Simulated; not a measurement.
# Quasiparticle gap of CaSnO3 (R-3), part 2 of 3

Wanted: the gap of CaSnO3 (R-3) with a many-body correction, and the time that it takes.

LDA, then G0W0 on it, plane waves, PAW. Known limits of the many-body steps: finite bands, screening cutoff and k mesh; no spin-orbit coupling in G0W0.

So far. Step 2 (The LDA band structure): Over mesh and path the gap is 3.240 eV, from k = (0.167, 0.333, -0.167) to k = Γ. The least direct gap found is 3.586 eV, at k = Γ.

## Step 3: G0W0 on the 4×4×4 mesh

G0W0 replaces the xc potential by a self-energy built once from the orbitals of the start. Levels are corrected in the window of bands that the input names, at points of the mesh.

This step: G0W0 on LDA, plane waves, PAW.

The input, input.yaml:

```yaml
crystal:
  lattice:
    - [2.7435189152, 1.5839713842, 5.0955018022]
    - [-2.7435189152, 1.5839713842, 5.0955018022]
    - [0.0, -3.1679427685, 5.0955018022]
  atoms:
    - { symbol: Ca, position: [0.633, 0.633, 0.633] }
    - { symbol: Ca, position: [0.367, 0.367, 0.367] }
    - { symbol: Sn, position: [0.8447, 0.8447, 0.8447] }
    - { symbol: Sn, position: [0.1553, 0.1553, 0.1553] }
    - { symbol: O, position: [0.8, 0.04, 0.447] }
    - { symbol: O, position: [0.04, 0.447, 0.8] }
    - { symbol: O, position: [0.447, 0.8, 0.04] }
    - { symbol: O, position: [0.2, 0.96, 0.553] }
    - { symbol: O, position: [0.96, 0.553, 0.2] }
    - { symbol: O, position: [0.553, 0.2, 0.96] }
kpoints:
  mp_grid: { grid: [4, 4, 4] }
hamiltonian:
  xc: lda
scf:
  occupations: { method: fixed }
gw:
  n_empty_bands: 853
  ecut_chi: 200.0
  qp_bands: [v3, c3]
  qp_kpoints: band_edges
  screening: { model: contour_deformation }
```

Started as:

```bash
$ dft run input.yaml --threads 3 --pin off --max-ram 64512MiB --backend cuda --events-out ev --progress --plain --runs-dir out --devices 1 --max-vram 24GiB  # rebuilt from the run's record
```

Numbers of over 12 decimals in the logs are rounded to 6 here.

The log of the run:

```text
GPUs: using 1 of 1 available (devices: 1).
[...]
GPU FFT provider: cuFFT
GPU libraries: cuBLAS 13.8.2, cuFFT 12.4.0, cuSOLVER 12.3.4
Crystal: 10 atoms, lattice volume = 132.860 Å³
Basis set: ecut = 420 eV, 2579 PW (Γ)
Bands: 52, of which v1, the nominal top of the filled ones, is band 42 counted from 1 (41 counted from 0)
Symmetry: 6 space group operations
[...]
k-points: 14 of 64
[...]
GPU buffer pool allocated for 91125 grid points (all kernels)
[...]
SCF iter   1: F=—  HF=-18643.986096 eV  |F-HF|=—  |Δ(HF+E_count)|=         —  Δρ=1.64e-2  dr2=3.13e-1  ethr=1.77e-3  ⟨swp⟩=5.7  Hψ=2691  notcnv=0  defer=106
[...]
SCF iter   7: F=-18643.899010 eV  HF=-18643.899010 eV  |F-HF|=2.62e-10  |Δ(HF+E_count)|=   1.02e-7  Δρ=4.37e-6  dr2=3.25e-8  ethr=1.19e-10  ⟨swp⟩=14.9  Hψ=3671  notcnv=0
SCF 1 converged in 7 iterations: F = -18643.899010 eV  dr2 = 3.25e-8
[...]
NSCF: frozen V_eff on 14 k-points
the band table was solved once the SCF had ended and its energy, with any forces and stress, was formed, with the checks that follow a solve (2875 applications of the Hamiltonian). They found nothing against the state; the energy, forces and stress were not computed again (output.eigenvalues in the input reference)
[...]
G₀W₀ screening: q 1/14
[... further progress lines ...]
[...]
SCF converged after 7 iterations
Free energy (F): -18643.899010 eV
[...]
Internal energy: -18643.899010 eV  (E = F + TS)
E sigma→0 (E₀):  -18643.899010 eV
Fermi energy:    7.351563 eV
[...]
--- Band table (eV; the first three rows and the last of 14) ---
  k-point 0: bands = [... 38 lower, 6.9840, 7.0036, 7.0333, 7.0333, 10.6193, 13.8417, 14.0751, 14.0751, ... 6 higher]
  k-point 1: bands = [... 38 lower, 6.9715, 7.0465, 7.1306, 7.2427, 11.6545, 13.5907, 13.7833, 13.9021, ... 6 higher]
  k-point 2: bands = [... 38 lower, 7.0180, 7.1282, 7.1534, 7.1701, 12.8994, 13.4098, 13.8443, 13.8680, ... 6 higher]
  k-point 13: bands = [... 38 lower, 7.1451, 7.1451, 7.1512, 7.1512, 12.0188, 13.7407, 14.2604, 14.2604, ... 6 higher]
--- G₀W₀: contour deformation, 6 samples at zero and on the imaginary axis and 2 off it, 64 q-points, 853 empty bands' worth ---
  eigenvalues of the whole cell's RPA ε∞ on this k-mesh (on a slab, of 1 + 4πα/V) = 3.3995, 3.7821, 3.7821; static W/v taken at q = 0 is 0.273156
  bands read: the sum over 895 bands ends inside a degenerate multiplet in 1 slot, whose members it reads at an even weight; the widest, k=0: bands 895 to 896 (counted from 1) at 1/2 each
  gw.qp_kpoints: band_edges: 14 of 14 stored k-points solved, in 1 pass; an edge of the gap read off the rows below is read off those points alone
    ik  band        ε_KS         Σx   Σc(E_QP)       V_xc       Z   E_QP_lin       E_QP  E_QP is
     0    40      7.0036   -25.7752     4.2599   -20.5762  0.7565     6.0526     6.0647  root
     0    41      7.0333   -25.9221     4.1496   -20.8041  0.7592     6.0523     6.0650  root
     0    42      7.0333   -25.9221     4.1496   -20.8041  0.7592     6.0523     6.0650  root
     0    43     10.6193   -11.4257    -3.6293   -15.9957  0.8268    11.5655    11.5600  root
     0    44     13.8417    -7.6479    -5.0355   -14.6201  0.8142    15.8288    15.7785  root
     0    45     14.0751    -8.4121    -5.2254   -15.6936  0.8095    16.1912    16.1311  root
     1    40      7.0465   -25.9675     4.2678   -20.7243  0.7581     6.0580     6.0711  root
     1    41      7.1306   -25.8931     4.2582   -20.6620  0.7571     6.1446     6.1577  root
     1    42      7.2427   -26.2851     4.1567   -21.1753  0.7590     6.2777     6.2896  root
     1    43     11.6545   -12.7015    -3.6896   -17.4485  0.8154    12.7199    12.7119  root
     1    44     13.5907    -7.4443    -4.8848   -14.1380  0.8203    15.4397    15.3997  root
     1    45     13.7833    -8.6133    -5.0706   -15.6142  0.8130    15.7622    15.7137  root
     2    40      7.1282   -26.1134     4.3176   -20.8138  0.7567     6.1330     6.1463  root
     2    41      7.1534   -25.9231     4.3093   -20.6202  0.7576     6.1462     6.1599  root
     2    42      7.1701   -25.7592     4.3825   -20.3773  0.7555     6.1567     6.1708  root
     2    43     12.8994   -12.8554    -4.2651   -18.4519  0.8070    14.2474    14.2308  root
     2    44     13.4098    -9.3512    -4.7809   -15.8114  0.8174    15.1204    15.0889  root
     2    45     13.8443    -8.3821    -5.1241   -15.4995  0.8102    15.8924    15.8377  root
     3    40      6.9694   -25.9194     4.1627   -20.8191  0.7585     6.0200     6.0319  root
     3    41      7.1841   -26.0701     4.2043   -20.8917  0.7582     6.1972     6.2100  root
     3    42      7.3408   -26.3368     4.2364   -21.1354  0.7585     6.3634     6.3757  root
     3    43     11.7504   -12.7344    -3.7903   -17.6392  0.8153    12.8740    12.8649  root
     3    44     13.4312    -7.2693    -4.8601   -13.9197  0.8223    15.2600    15.2216  root
     3    45     13.8930    -8.4450    -5.1300   -15.5661  0.8118    15.9377    15.8840  root
     4    40      7.1087   -26.3617     4.0883   -21.3356  0.7610     6.1595     6.1710  root
     4    41      7.2008   -26.2151     4.2108   -21.0504  0.7578     6.2347     6.2469  root
     4    42      7.3322   -26.1053     4.3226   -20.7933  0.7573     6.3296     6.3429  root
     4    43     12.7586   -12.5998    -4.3010   -18.2745  0.8101    14.1496    14.1323  root
     4    44     13.3193    -8.5984    -4.8260   -15.1370  0.8208    15.0650    15.0319  root
     4    45     13.4405    -8.2161    -4.8177   -14.7818  0.8196    15.2242    15.1885  root
     5    40      7.1167   -26.1280     4.2099   -20.9535  0.7579     6.1396     6.1522  root
     5    41      7.1825   -26.1228     4.2216   -20.9384  0.7582     6.2073     6.2197  root
     5    42      7.3255   -26.2066     4.3003   -20.9246  0.7574     6.3308     6.3438  root
     5    43     12.6019   -12.2857    -4.2214   -17.8378  0.8119    13.9483    13.9325  root
     5    44     13.4346    -7.6912    -4.7405   -14.1254  0.8207    15.1617    15.1283  root
     5    45     13.7326    -8.2312    -5.0000   -15.0998  0.8146    15.6460    15.6012  root
     6    40      7.1023   -25.8864     4.3146   -20.5843  0.7566     6.1012     6.1148  root
     6    41      7.1313   -25.9513     4.2332   -20.7405  0.7584     6.1407     6.1537  root
     6    42      7.3180   -26.3177     4.2595   -21.0876  0.7582     6.3351     6.3476  root
     6    43     12.7802   -12.1728    -4.4142   -18.0330  0.8123    14.2458    14.2261  root
[...]
12    40      7.1098   -25.9493     4.2951   -20.6729  0.7571     6.1152     6.1285  root
    12    41      7.1364   -26.0942     4.2232   -20.9020  0.7584     6.1548     6.1675  root
    12    42      7.2500   -26.0705     4.2790   -20.8075  0.7577     6.2529     6.2660  root
    12    43     12.9456   -11.7146    -4.6056   -17.8985  0.8132    14.5487    14.5239  root
    12    44     13.3026   -10.7599    -4.7207   -17.1213  0.8118    14.9725    14.9430  root
    12    45     13.6936    -8.0672    -4.8837   -14.7592  0.8158    15.5430    15.5019  root
    13    40      7.1451   -26.0513     4.1626   -20.9156  0.7602     6.1593     6.1720  root
    13    41      7.1512   -26.3075     4.2190   -21.1229  0.7581     6.1730     6.1856  root
    13    42      7.1512   -26.3075     4.2190   -21.1229  0.7581     6.1730     6.1856  root
    13    43     12.0188   -13.6685    -3.9625   -18.8346  0.8108    13.2335    13.2222  root
    13    44     13.7407   -10.6704    -4.0812   -15.8761  0.8129    14.8778    14.8652  root
    13    45     14.2604    -8.4317    -5.3539   -15.9282  0.8064    16.4730    16.4030  root
```

Wall time 86 s (1 × NVIDIA H100 80GB HBM3 (shared by 3 runs) with 3 threads of AMD EPYC 7R13 (Zen 3), shared host); peak memory 3.5 GiB; 2.8 min of CPU time.

Numbers from this step:

```yaml
bands_summed: 895
rpa_eps_infinity_on_this_mesh_eigenvalues: 3.399, 3.782, 3.782
plane_waves_in_the_screening_matrix: 851
q_points_in_the_mesh: 64
g0w0_gap_over_the_corrected_points: 5.184 eV
k_of_the_valence_top: 0, 0.25, 0.25
k_of_the_conduction_bottom: 0, 0, 0
starting_gap_on_the_mesh: 3.268 eV
z_at_the_valence_top: 0.7585
z_at_the_conduction_bottom: 0.8268
least_direct_g0w0_gap_over_the_corrected_points: 5.495 eV
```

Over all 14 irreducible mesh points the G0W0 gap is 5.184 eV, from k = (0.000, 0.250, 0.250) to k = Γ. The LDA gap of this run on the mesh is 3.268 eV. Other states bound it: the two that bound the G0W0 gap lie 3.279 eV apart in LDA, so state for state the correction is 5.184 − 3.279 = +1.905 eV, while gap against gap it is 5.184 − 3.268 = +1.916 eV. The start of this run differs from the step before in mesh (6×6×6 and 4×4×4).

Labels follow the order of the start: v1 is the top filled band, c1 the lowest empty one; levels that stay degenerate share a row, the window can cut a multiplet, doubted levels are not marked in this list, bands outside the window were not corrected, and the list may be a part of the corrected levels. The levels before and after the correction (eV, zero at the valence-band top of each column):

|  | conduction bottom | valence top |
| --- | --- | --- |
| Kohn-Sham | 3.27 | 0.00 |
| G0W0 | 5.18 | 0.00 |

```
                      level  occupation  energy (eV)
Kohn-Sham              Γ v3           2       -0.348
Kohn-Sham           Γ v2-v1           2       -0.318
Kohn-Sham              Γ c1           0        3.268
Kohn-Sham              Γ c2           0        6.490
Kohn-Sham              Γ c3           0        6.724
Kohn-Sham  (0 0.25 0.25) v3           2       -0.382
Kohn-Sham  (0 0.25 0.25) v2           2       -0.167
Kohn-Sham  (0 0.25 0.25) v1           2       -0.011
Kohn-Sham  (0 0.25 0.25) c1           0        4.399
Kohn-Sham  (0 0.25 0.25) c2           0        6.080
Kohn-Sham  (0 0.25 0.25) c3           0        6.541
     G0W0              Γ v3           2       -0.311
     G0W0           Γ v2-v1           2       -0.311
     G0W0              Γ c1           0        5.184
     G0W0              Γ c2           0        9.403
     G0W0              Γ c3           0        9.755
     G0W0  (0 0.25 0.25) v3           2       -0.344
     G0W0  (0 0.25 0.25) v2           2       -0.166
     G0W0  (0 0.25 0.25) v1           2        0.000
     G0W0  (0 0.25 0.25) c1           0        6.489
     G0W0  (0 0.25 0.25) c2           0        8.846
     G0W0  (0 0.25 0.25) c3           0        9.508
```

The parts of the quasiparticle energy for the two states that bound the G0W0 gap, in eV on the run's own scale (QP = start + Σx + Σc − Vxc, with Σc at the quasiparticle energy):

```
             edge                      k  band   start       Σx      Σc      Vxc      Z      QP
      valence top  (0.000, 0.250, 0.250)    42   7.341  −26.337   4.236  −21.135  0.758   6.376
conduction bottom                      Γ    43  10.619  −11.426  −3.629  −15.996  0.827  11.560
```

[end of part 2 of 3]

[Paths, hosts, dates, memory and timing lines, banners, echoed tables and standing remarks are left out of the program output.]

[Logs are printed without paths, hosts, clocks, repeated set-up lines and the standing remarks that a program may print on its own settings, such as how far it seeks lower states.]

[Runs of the session that timed out or met a known fault of the program may be left out.]

[Cells called generated may have been cut or substituted from an entry of the Crystallography Open Database or the Materials Project.]

[Hosts, paths, dates, database ids (printed as entryN), source tags and the programs' standing remarks are cut or masked in the printed files.]

[Where an RPA ε∞ is given, it is that of the G0W0 mesh and is not shown converged in it. Names of k-points follow the symmetry that the program found, which can be lower than the space group named. Band edges on a path are those of the sampled points; other points can move an edge, and change direct to indirect where valleys lie close.]

[Hybrid gaps are those of their k-mesh and are not shown converged in it.]
